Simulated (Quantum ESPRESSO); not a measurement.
# TiO2 (Anatase): band edges, effective masses and transport, part 6 of 7

Wanted: the gap, valleys, effective masses and constant-relaxation-time transport of TiO2 (Anatase).

Quantum ESPRESSO 7.5; DFT PBEsol, scalar-relativistic, plane waves, GBRV ultrasoft pseudopotentials.

So far, gap on the ground-state mesh (eV): step 2 (a first look on a coarse mesh) 2.12; step 3 (relaxation) 2.14. The relaxed cell has a = 3.772, c = 9.551 Å (conventional setting).

## 7. Search between mesh points

An extremum need not lie on a mesh point. Small steps around each candidate give slope and curvature, and a Newton step moves towards the true extremum.

The input, bands.in:

```
&CONTROL
  verbosity = 'high'
  calculation = 'bands'
  prefix      = 'x'
  outdir      = './tmp'
  pseudo_dir  = './pseudo'
/
&SYSTEM
  nbnd = 36
  ibrav       = 0
  nat         = 6
  ntyp        = 2
  ecutwfc     = 45.0
  ecutrho     = 270.0
  occupations = 'fixed'
/
&ELECTRONS
  diago_full_acc = .true.
  diago_thr_init = 1.0d-9
  conv_thr         = 1.0d-12
  mixing_beta      = 0.7
  electron_maxstep = 100
/
ATOMIC_SPECIES
 Ti     47.8670  Ti.upf
 O      15.9990  O.upf
CELL_PARAMETERS angstrom
    -1.886149862    1.886149862    4.775344986
     1.886149862   -1.886149862    4.775344986
     1.886149862    1.886149862   -4.775344986
ATOMIC_POSITIONS crystal
 Ti     0.000000000   0.000000000   0.000000000
 Ti     0.750000000   0.250000000   0.500000000
 O      0.207620695   0.207620695   0.000000000
 O      0.957620695   0.457620695   0.500000000
 O      0.542379305   0.042379305   0.500000000
 O      0.792379305   0.792379305   0.000000000
K_POINTS crystal
 19
   0.000000000  0.000000000  0.416666667 1
  -0.022399530  0.022399530  0.439066197 1
   0.022399530 -0.022399530  0.439066197 1
   0.056711021  0.056711021  0.359955645 1
   0.000000000  0.000000000  0.448344386 1
  -0.031677720  0.031677720  0.416666667 1
   0.024261888  0.055939608  0.392404779 1
  -0.055939608 -0.024261888  0.472606274 1
   0.055939608  0.024261888  0.392404779 1
  -0.024261888 -0.055939608  0.472606274 1
   0.022399530 -0.022399530  0.394267136 1
  -0.022399530  0.022399530  0.394267136 1
  -0.056711021 -0.056711021  0.473377688 1
   0.000000000  0.000000000  0.384988947 1
   0.031677720 -0.031677720  0.416666667 1
  -0.024261888 -0.055939608  0.440928555 1
   0.055939608  0.024261888  0.360727059 1
  -0.055939608 -0.024261888  0.440928555 1
   0.024261888  0.055939608  0.360727059 1
```

Launch:

```console
OMP_NUM_THREADS=1 mpirun -n 4 pw.x -nk 4 -in bands.in > bands.out
```

Output:

```text
[banner, memory and clock lines left out]
Program PWSCF v.7.5

     Atomic positions and unit cell read from directory:
     ./tmp/x.save/

     Message from routine setup:
     using ibrav=0 with symmetry is DISCOURAGED, use correct ibrav instead

     G-vector sticks info

     bravais-lattice index     =            0
     lattice parameter (alat)  =      10.3365  a.u.
     unit-cell volume          =     458.5785 (a.u.)^3
     number of atoms/cell      =            6
     number of atomic types    =            2
     number of electrons       =        48.00
     number of Kohn-Sham states=           36
     kinetic-energy cutoff     =      45.0000  Ry
     charge density cutoff     =     270.0000  Ry
     Exchange-correlation= SLA  PW   PSX  PSC
                           (   1   4  10   8   0   0   0)

     celldm(1)=  10.336481  celldm(2)=   0.000000  celldm(3)=   0.000000
     celldm(4)=   0.000000  celldm(5)=   0.000000  celldm(6)=   0.000000

     crystal axes: (cart. coord. in units of alat)
               a(1) = (  -0.344828   0.344828   0.873033 )
               a(2) = (   0.344828  -0.344828   0.873033 )
               a(3) = (   0.344828   0.344828  -0.873033 )

     reciprocal axes: (cart. coord. in units 2 pi/alat)
               b(1) = (  0.000000  1.449999  0.572716 )
               b(2) = (  1.449999  0.000000  0.572716 )
               b(3) = (  1.449999  1.449999  0.000000 )

     PseudoPot. # 1 for Ti read from file:
     ./pseudo/Ti.upf
     Pseudo is Ultrasoft + core correction, Zval = 12.0
     Using radial grid of  851 points,  6 beta functions with:
                l(1) =   0
                l(2) =   0
                l(3) =   1
                l(4) =   1
                l(5) =   2
                l(6) =   2
     Q(r) pseudized with  6 coefficients,  rinner =    1.000   1.000   1.000
                                                       1.000   1.000

     PseudoPot. # 2 for O  read from file:
     ./pseudo/O.upf
     Pseudo is Ultrasoft + core correction, Zval =  6.0
     Using radial grid of  737 points,  5 beta functions with:
                l(1) =   0
                l(2) =   0
                l(3) =   1
                l(4) =   1
                l(5) =   2
     Q(r) pseudized with  8 coefficients,  rinner =    0.900   0.900   0.900
                                                       0.900   0.900

     atomic species   valence    mass     pseudopotential
     Ti               12.00    47.86700     Ti( 1.00)
     O                 6.00    15.99900     O ( 1.00)

     16 Sym. Ops., with inversion, found ( 8 have fractional translation)

   Cartesian axes

     site n.     atom                  positions (alat units)
         1        Ti     tau(   1) = (   0.0000000   0.0000000   0.0000000  )
         2        Ti     tau(   2) = (   0.0000000   0.3448279   0.4365167  )
         3        O      tau(   3) = (   0.0000000  -0.0000000   0.3625196  )
         4        O      tau(   4) = (   0.0000000   0.3448279   0.7990364  )
         5        O      tau(   5) = (   0.0000000   0.3448279   0.0739971  )
         6        O      tau(   6) = (   0.0000000  -0.0000000   1.3835474  )

   Crystallographic axes

     site n.     atom                  positions (cryst. coord.)
         1        Ti     tau(   1) = (  0.0000000  0.0000000  0.0000000  )
         2        Ti     tau(   2) = (  0.7500000  0.2500000  0.5000000  )
         3        O      tau(   3) = (  0.2076207  0.2076207 -0.0000000  )
         4        O      tau(   4) = (  0.9576207  0.4576207  0.5000000  )
         5        O      tau(   5) = (  0.5423793  0.0423793  0.5000000  )
         6        O      tau(   6) = (  0.7923793  0.7923793  0.0000000  )

     number of k points=    19
                       cart. coord. in units 2pi/alat
        k(    1) = (   0.6041662   0.6041662   0.0000000), wk =   0.1052632
        k(    2) = (   0.6691248   0.6041662  -0.0000000), wk =   0.1052632
        k(    3) = (   0.6041662   0.6691248   0.0000000), wk =   0.1052632
        k(    4) = (   0.6041662   0.6041662   0.0649586), wk =   0.1052632
        k(    5) = (   0.6500988   0.6500988   0.0000000), wk =   0.1052632
        k(    6) = (   0.6500988   0.5582335   0.0000000), wk =   0.1052632
        [...]

                       cryst. coord.
        k(    1) = (   0.0000000  -0.0000000   0.4166667), wk =   0.1052632
        k(    2) = (  -0.0223995   0.0223995   0.4390662), wk =   0.1052632
        k(    3) = (   0.0223995  -0.0223995   0.4390662), wk =   0.1052632
        k(    4) = (   0.0567110   0.0567110   0.3599556), wk =   0.1052632
        k(    5) = (   0.0000000  -0.0000000   0.4483444), wk =   0.1052632
        k(    6) = (  -0.0316777   0.0316777   0.4166667), wk =   0.1052632
        [...]

     Dense  grid:    34327 G-vectors     FFT dimensions: (  60,  60,  60)

     Smooth grid:    18683 G-vectors     FFT dimensions: (  48,  48,  48)

     Dynamical RAM for                 wfc:       1.28 MB

     Dynamical RAM for     wfc (w. buffer):       1.28 MB

     Dynamical RAM for           str. fact:       1.05 MB

     Dynamical RAM for           local pot:       0.00 MB

     Dynamical RAM for          nlocal pot:       3.14 MB

     Dynamical RAM for                qrad:       2.64 MB

     Dynamical RAM for          rho,v,vnew:       6.52 MB

     Dynamical RAM for           G-vectors:       2.11 MB

     Dynamical RAM for          h,s,v(r/c):       0.24 MB

     Dynamical RAM for          <psi|beta>:       0.05 MB

     Dynamical RAM for                 psi:       2.57 MB

     Dynamical RAM for                hpsi:       2.57 MB

     Dynamical RAM for                spsi:       2.57 MB

     Dynamical RAM for      wfcinit/wfcrot:       2.60 MB

     Dynamical RAM for           addusdens:      25.27 MB

     Check: negative core charge=   -0.000006

     The potential is recalculated from file :
     ./tmp/x.save/charge-density

     negative rho (up, down):  2.157E-03 0.000E+00
     Starting wfcs are   36 randomized atomic wfcs

     Band Structure Calculation
     Davidson diagonalization with overlap

     Computing kpt #:     1  of     5 on this pool

     Computing kpt #:     2  of     5 on this pool

     Computing kpt #:     3  of     5 on this pool

     Computing kpt #:     4  of     5 on this pool

     Computing kpt #:     5  of     5 on this pool

     ethr =  1.00E-09,  avg # of iterations = 29.3

     End of band structure calculation

          k = 0.6042 0.6042 0.0000 (  2332 PWs)   bands (ev):

   -48.7918 -48.7755 -25.4035 -25.3555 -25.2331 -25.2158 -25.0734 -25.0341
    -9.1323  -8.8147  -8.6423  -8.5384   2.5129   2.7713   2.8803   3.4116
     3.6054   3.6727   4.3866   4.6369   4.8671   5.7298   6.9809   7.2450
    10.4452  10.7038  10.8854  11.1435  12.0209  12.1594  13.5916  14.1084
    14.5626  14.8800  18.7103  19.1925

          k = 0.6691 0.6042-0.0000 (  2332 PWs)   bands (ev):

   -48.7895 -48.7775 -25.3990 -25.3639 -25.2330 -25.2203 -25.0684 -25.0393
    -9.0668  -8.8294  -8.6164  -8.5440   2.5549   2.8348   2.8385   3.2598
     3.5197   3.6074   4.4028   4.7671   4.7842   5.5845   7.0514   7.2449
    10.4866  10.6754  10.9527  11.1401  12.0858  12.1854  13.6599  14.0412
    14.6283  14.8730  19.0026  19.1291

          k = 0.6042 0.6691 0.0000 (  2332 PWs)   bands (ev):

   -48.7895 -48.7775 -25.3990 -25.3639 -25.2330 -25.2203 -25.0684 -25.0393
    -9.0668  -8.8294  -8.6164  -8.5440   2.5549   2.8348   2.8385   3.2598
     3.5197   3.6074   4.4028   4.7671   4.7842   5.5845   7.0514   7.2449
    10.4866  10.6754  10.9527  11.1401  12.0858  12.1854  13.6599  14.0412
    14.6283  14.8730  19.0026  19.1291

          k = 0.6042 0.6042 0.0650 (  2331 PWs)   bands (ev):

   -48.7917 -48.7756 -25.4029 -25.3561 -25.2334 -25.2155 -25.0730 -25.0347
    -9.1293  -8.8175  -8.6412  -8.5399   2.5191   2.7553   2.9115   3.4014
     3.6008   3.6703   4.3502   4.5568   4.9765   5.7675   6.9631   7.2224
    10.4618  10.7177  10.8760  11.1261  12.0238  12.1549  13.5897  14.0991
    14.5764  14.8802  18.7046  19.2107

     [... levels at further points cut ...]
          k = 0.6042 0.5582 0.0459 (  2325 PWs)   bands (ev):

   -48.7934 -48.7742 -25.4055 -25.3489 -25.2325 -25.2115 -25.0767 -25.0312
    -9.1869  -8.8144  -8.6619  -8.5436   2.4904   2.7516   2.9105   3.4749
     3.6812   3.8111   4.3512   4.5395   4.9667   5.8648   6.9131   7.2206
    10.4233  10.7151  10.8332  11.1289  11.9573  12.1210  13.5355  14.1298
    14.5330  14.8717  18.5078  19.2365

     XML data file, pseudopotentials, collected wavefunctions
```

The job ended after 7.7 s (4 MPI ranks of Arm Neoverse V1, shared host; peak memory 0.08 GiB; 30 s of CPU time).

## 8. Locating the extrema

The input, bands.in:

```
&CONTROL
  verbosity = 'high'
  calculation = 'bands'
  prefix      = 'x'
  outdir      = './tmp'
  pseudo_dir  = './pseudo'
/
&SYSTEM
  nbnd = 36
  ibrav       = 0
  nat         = 6
  ntyp        = 2
  ecutwfc     = 45.0
  ecutrho     = 270.0
  occupations = 'fixed'
/
&ELECTRONS
  diago_full_acc = .true.
  diago_thr_init = 1.0d-9
  conv_thr         = 1.0d-12
  mixing_beta      = 0.7
  electron_maxstep = 100
/
ATOMIC_SPECIES
 Ti     47.8670  Ti.upf
 O      15.9990  O.upf
CELL_PARAMETERS angstrom
    -1.886149862    1.886149862    4.775344986
     1.886149862   -1.886149862    4.775344986
     1.886149862    1.886149862   -4.775344986
ATOMIC_POSITIONS crystal
 Ti     0.000000000   0.000000000   0.000000000
 Ti     0.750000000   0.250000000   0.500000000
 O      0.207620695   0.207620695   0.000000000
 O      0.957620695   0.457620695   0.500000000
 O      0.542379305   0.042379305   0.500000000
 O      0.792379305   0.792379305   0.000000000
K_POINTS crystal
 19
   0.000000000  0.000000000  0.437122944 1
  -0.007466510  0.007466510  0.444589454 1
   0.007466510 -0.007466510  0.444589454 1
   0.018903674  0.018903674  0.418219270 1
   0.000000000  0.000000000  0.447682184 1
  -0.010559240  0.010559240  0.437122944 1
   0.008087296  0.018646536  0.429035648 1
  -0.018646536 -0.008087296  0.455769480 1
   0.018646536  0.008087296  0.429035648 1
  -0.008087296 -0.018646536  0.455769480 1
   0.007466510 -0.007466510  0.429656434 1
  -0.007466510  0.007466510  0.429656434 1
  -0.018903674 -0.018903674  0.456026618 1
   0.000000000  0.000000000  0.426563704 1
   0.010559240 -0.010559240  0.437122944 1
  -0.008087296 -0.018646536  0.445210240 1
   0.018646536  0.008087296  0.418476408 1
  -0.018646536 -0.008087296  0.445210240 1
   0.008087296  0.018646536  0.418476408 1
```

Output:

```text
[banner, memory and clock lines left out]
Program PWSCF v.7.5

     Atomic positions and unit cell read from directory:
     ./tmp/x.save/

     Message from routine setup:
     using ibrav=0 with symmetry is DISCOURAGED, use correct ibrav instead

     G-vector sticks info

     bravais-lattice index     =            0
     lattice parameter (alat)  =      10.3365  a.u.
     unit-cell volume          =     458.5785 (a.u.)^3
     number of atoms/cell      =            6
     number of atomic types    =            2
     number of electrons       =        48.00
[...]
14.6365  14.8678  19.0682  19.1344

          k = 0.6338 0.6555-0.0000 (  2328 PWs)   bands (ev):

[...]
14.6365  14.8678  19.0682  19.1344

          k = 0.6338 0.6338 0.0217 (  2330 PWs)   bands (ev):

[...]
14.6173  14.8738  18.9715  19.1504

     [... levels at further points cut ...]
          k = 0.6338 0.6185 0.0153 (  2329 PWs)   bands (ev):

[...]
3.5405   3.5927   4.4013   4.7056   4.8266   5.6252   7.0305   7.2478
    10.4749  10.6895  10.9326  11.1433  12.0722  12.1835  13.6422  14.0712
    14.6033  14.8769  18.9053  19.1579

     XML data file, pseudopotentials, collected wavefunctions
```

Run time: 7.8 s. Hardware: 4 MPI ranks; peak memory 0.08 GiB; 31 s of CPU time.

[end of part 6 of 7]

[Launcher and loader lines and one remark on files are left out of these logs.]

[Logs are printed without paths, hosts, clocks, repeated set-up lines and the standing remarks that a program may print on its own settings, such as how far it seeks lower states.]

[Hosts, paths, dates, database ids (printed as entryN), source tags and the programs' standing remarks are cut or masked in the printed files.]
